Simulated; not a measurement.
**Bi2Te2Pb2S3 (Saddlebackite 9 layer): convergence and level of theory in optics**

Aim: to see which settings the spectrum of Bi2Te2Pb2S3 (Saddlebackite 9 layer) depends on, and what each costs. The cell comes from an older database entry, whose edges can differ from later determinations, mostly by under a per cent.

Calculated with an electronic-structure code; DFT, PBE, plane-wave PAW, default files, scalar-relativistic, independent-particle optical response without local fields.

Report form: the programs' logs are mostly left out.

### Step 1. The structure

The structure is trigonal, space group P-3m1 (No. 164). Conventional cell: a = 4.258 Å, b = 4.258 Å, c = 16.943 Å, α = 90.00°, β = 90.00°, γ = 120.00°. Bi has 3 S at 3.02 Å and 3 Te at 3.04 Å nearest. Pb has 6 S at 2.99 to 3.00 Å nearest. Nearest to Te lie 3 Bi at 3.04 Å. Nearest to S lie 6 Pb at 3.00 Å. Nearest to S lie 3 Pb at 2.99 Å and 3 Bi at 3.02 Å. Farther neighbours and most contacts between anions are not listed.

### Step 2. Spectrum

The spectrum is a sum over vertical transitions between filled and empty bands at the fixed density, so many empty bands are needed.

input.yaml reads:

```yaml
crystal:
  lattice:
    - [4.25788, 0.0, 0.0]
    - [-2.12894, 3.6874322463, 0.0]
    - [0.0, 0.0, 16.9431]
  atoms:
    - { symbol: Bi, position: [0.0, 0.0, 0.80523] }
    - { symbol: Bi, position: [0.0, 0.0, 0.19477] }
    - { symbol: Pb, position: [0.6666666667, 0.3333333333, 0.39877] }
    - { symbol: Pb, position: [0.3333333333, 0.6666666667, 0.60123] }
    - { symbol: Te, position: [0.6666666667, 0.3333333333, 0.0894] }
    - { symbol: Te, position: [0.3333333333, 0.6666666667, 0.9106] }
    - { symbol: S, position: [0.0, 0.0, 0.5] }
    - { symbol: S, position: [0.6666666667, 0.3333333333, 0.70183] }
    - { symbol: S, position: [0.3333333333, 0.6666666667, 0.29817] }
kpoints:
  mp_grid: { grid: [6, 6, 2] }
scf:
  occupations: { method: fixed }
hamiltonian:
  xc: pbe
  pseudopotentials: { kind: paw }
output:
  optics:
    e_range: [0, 14]
    de: 0.05
    sigma: 0.1
    nscf_kmesh: { grid: [6, 6, 2] }
    bands: { spectra_wanted_up_to: 14 }
```

Run with:

```bash
dft run input.yaml --threads 4 --pin off --max-ram 8192MiB --backend cpu --events-out ev --progress --plain --runs-dir out
```

Wall time 87 s (4 threads of Intel Xeon 6975P-C (Granite Rapids), shared host); peak memory 2.4 GiB.

Numbers from this step:

```
electronic dielectric constant ε∞, mean over x, y and z (by symmetry where fewer were run)                                                          : 20.41
absorption onset, first axis (α over 10⁴ cm⁻¹, or the direct gap if that lies higher)                                                               : 0.9173 eV
main peak of Im epsilon, first axis                                                                                                                 : 2.390 eV
photocurrent from vertical transitions in a film 500 nm thick on a perfect mirror (two passes), AM1.5G, no front reflection, all carriers collected : 53.74 mA/cm²
least direct gap on the mesh                                                                                                                        : 0.3806 eV
bands summed                                                                                                                                        : 139
spectra valid up to                                                                                                                                 : 21.12 eV
program's estimate of the k-sum error in Im epsilon                                                                                                 : 0.12 %
electrons in the f-sum                                                                                                                              : 68.93
```

Table of Im ε by photon energy; read off at these points:

```
photon energy (eV)  E ∥ x or y  E ∥ z
              0.00           0      0
              0.50      0.0760  0.823
              1.00        1.51   1.26
              1.50        9.09   8.88
              2.00        29.6   12.0
              2.40        47.7   37.5
              2.50        45.4   47.1
              2.60        41.9   52.4
              3.00        22.8   31.4
              3.50        15.4   16.7
              4.00        8.57   9.05
              4.50        4.87   5.07
              5.00        3.45   3.33
              5.50        2.88   2.46
              6.00        2.28   2.40
              6.50        2.41   2.86
              7.00        3.27   3.27
              7.50        5.00   4.34
              8.00        3.68   4.24
              8.50        3.04   3.75
              9.00        2.34   2.41
              9.50        2.14   2.11
             10.00        1.69   1.86
             10.50        1.67   1.73
             11.00        1.58   1.48
             11.50        1.31   1.28
             12.00        1.16   1.03
             12.50        1.10  0.947
             13.00       0.804  0.844
             13.50       0.736  0.685
             14.00       0.617  0.657
```

The Im ε (E ∥ x or y) has its highest peak at 2.4 eV. 

### Step 3. Functional LDA

Another local or semilocal functional on the same cell shows how much of the result is the choice of functional.

This step: DFT, LDA, plane-wave PAW, default files, scalar-relativistic, independent-particle optical response without local fields.

Edit input.yaml of step 2 so:

```diff
@@ -20,3 +20,3 @@
 hamiltonian:
-  xc: pbe
+  xc: lda
   pseudopotentials: { kind: paw }
```

It took 92 s on 4 threads; peak memory 2.4 GiB; 5.8 min of CPU time.

Numbers from this step:

```
electronic dielectric constant ε∞, mean over x, y and z (by symmetry where fewer were run)                                                          : 22.60
absorption onset, first axis (α over 10⁴ cm⁻¹, or the direct gap if that lies higher)                                                               : 0.8170 eV
main peak of Im epsilon, first axis                                                                                                                 : 2.295 eV
photocurrent from vertical transitions in a film 500 nm thick on a perfect mirror (two passes), AM1.5G, no front reflection, all carriers collected : 57.52 mA/cm²
least direct gap on the mesh                                                                                                                        : 0.2725 eV
spectra valid up to                                                                                                                                 : 21.01 eV
program's estimate of the k-sum error in Im epsilon                                                                                                 : 0.94 %
```

The runs together, line E ∥ x or y. The Im ε, E ∥ x or y by photon energy; read off at these points:

```
photon energy (eV)  base run  functional LDA
              0.00         0               0
              0.50    0.0760           0.277
              1.00      1.51            2.67
              1.50      9.09            12.7
              2.00      29.6            44.0
              2.30      46.6            50.6
              2.40      47.7            48.4
              2.50      45.4            44.2
              3.00      22.8            21.3
              3.50      15.4            13.7
              4.00      8.57            7.62
              4.50      4.87            4.53
              5.00      3.45            3.21
              5.50      2.88            2.56
              6.00      2.28            2.23
              6.50      2.41            2.45
              7.00      3.27            3.62
              7.50      5.00            4.97
              8.00      3.68            3.57
              8.50      3.04            2.92
              9.00      2.34            2.28
              9.50      2.14            2.09
             10.00      1.69            1.67
             10.50      1.67            1.62
             11.00      1.58            1.54
             11.50      1.31            1.27
             12.00      1.16            1.13
             12.50      1.10            1.07
             13.00     0.804           0.780
             13.50     0.736           0.721
             14.00     0.617           0.602
```

ε∞ goes from 20.4 to 22.6, the least direct gap goes from 0.381 to 0.272 eV, the onset goes from 0.917 to 0.817 eV and the main peak goes from 2.39 to 2.30 eV, at about the same cost.

### Step 4. Functional r2SCAN

The geometry of step 2 again, with the functional and the cutoff changed.

One rung up from the GGA: a meta-GGA.

This step: DFT, r2SCAN, plane-wave PAW, default files, scalar-relativistic, independent-particle optical response without local fields.

Edit input.yaml of step 3 so:

```diff
@@ -20,3 +20,3 @@
 hamiltonian:
-  xc: lda
+  xc: r2scan
   pseudopotentials: { kind: paw }
```

Total energies of two functionals don't compare. The cutoff isn't typed and follows the default for these files.

The job ended after 1.9 min (4 threads; peak memory 2.7 GiB; 7.2 min of CPU time).

Numbers from this step:

```
electronic dielectric constant ε∞, mean over x, y and z (by symmetry where fewer were run)                                                          : 16.99
absorption onset, first axis (α over 10⁴ cm⁻¹, or the direct gap if that lies higher)                                                               : 1.145 eV
main peak of Im epsilon, first axis                                                                                                                 : 2.590 eV
photocurrent from vertical transitions in a film 500 nm thick on a perfect mirror (two passes), AM1.5G, no front reflection, all carriers collected : 44.40 mA/cm²
least direct gap on the mesh                                                                                                                        : 0.6253 eV
spectra valid up to                                                                                                                                 : 22.30 eV
program's estimate of the k-sum error in Im epsilon                                                                                                 : 0.13 %
electrons in the f-sum                                                                                                                              : 72.31
```

The runs together, line E ∥ x or y. Im ε, E ∥ x or y against photon energy; read off at these points:

```
photon energy (eV)  base run  functional r2SCAN
              0.00         0                  0
              0.50    0.0760             1.4e-4
              1.00      1.51              0.363
              1.50      9.09               2.50
              2.00      29.6               13.3
              2.40      47.7               35.8
              2.50      45.4               42.1
              2.60      41.9               43.9
              3.00      22.8               31.9
              3.50      15.4               18.8
              4.00      8.57               11.9
              4.50      4.87               6.84
              5.00      3.45               4.21
              5.50      2.88               3.13
              6.00      2.28               2.54
              6.50      2.41               2.11
              7.00      3.27               2.34
              7.50      5.00               3.26
              8.00      3.68               4.70
              8.50      3.04               3.48
              9.00      2.34               2.89
              9.50      2.14               2.35
             10.00      1.69               2.12
             10.50      1.67               1.70
             11.00      1.58               1.68
             11.50      1.31               1.57
             12.00      1.16               1.33
             12.50      1.10               1.20
             13.00     0.804               1.06
             13.50     0.736              0.820
             14.00     0.617              0.756
```

ε∞ goes from 20.4 to 17.0, the least direct gap goes from 0.381 to 0.625 eV, the onset goes from 0.917 to 1.15 eV and the main peak goes from 2.39 to 2.59 eV, at 1.3 times the base run's time.

### Step 5. Runs side by side

Times are for 4 threads of Intel Xeon 6975P-C (Granite Rapids), shared host. The runs compared:

```
no.                run  least direct gap on the mesh (eV)  electronic dielectric constant ε∞, mean over x, y and z (by symmetry where fewer were run)  absorption onset, first axis (α over 10⁴ cm⁻¹, or the direct gap if that lies higher) (eV)  main peak of Im epsilon, first axis (eV)     time  memory (GiB)
  1           spectrum                             0.3806                                                                                       20.41                                                                                      0.9173                                     2.390     87 s           2.4
  2     functional LDA                             0.2725                                                                                       22.60                                                                                      0.8170                                     2.295     92 s           2.4
  3  functional r2SCAN                             0.6253                                                                                       16.99                                                                                       1.145                                     2.590  1.9 min           2.7
```

### Step 6. What came out

| Item | Value |
| --- | --- |
| electronic dielectric constant ε∞, mean over x, y and z (by symmetry where fewer were run) (independent particles) | 20.4 |
| absorption onset, first axis (α over 10⁴ cm⁻¹, or the direct gap if that lies higher) | 0.917 eV |
| main peak of Im epsilon, first axis | 2.39 eV |
| photocurrent from vertical transitions in a film 500 nm thick on a perfect mirror (two passes), AM1.5G, no front reflection, all carriers collected | 53.7 mA/cm² |

**Reading.** ε∞ moves most in “functional r2SCAN” (-17 %) and “functional LDA” (+11 %). The absorption coefficient passes 10⁴ cm⁻¹ only at 0.92 eV, 0.54 eV above the least direct gap: the lowest transitions are weak or forbidden for this polarisation, or few states take part. Across the runs of step 5 the least direct gap on the mesh runs from 0.272 eV (functional LDA) to 0.625 eV (functional r2SCAN). Excitons and phonon-assisted transitions are missing, and so are local fields; PBE gaps are as a rule too small, which pulls the onset down and ε∞ up, while the missing spin-orbit coupling works the other way with such heavy atoms. In the base run ε includes the program's bounded estimate of what the bands above those summed add. Spin-orbit coupling is left out although heavy atoms are present.

[Logs are printed without paths, hosts, clocks, repeated set-up lines and the standing remarks that a program may print on its own settings, such as how far it seeks lower states.]

[Hosts, paths, dates, database ids (printed as entryN), source tags and the programs' standing remarks are cut or masked in the printed files.]
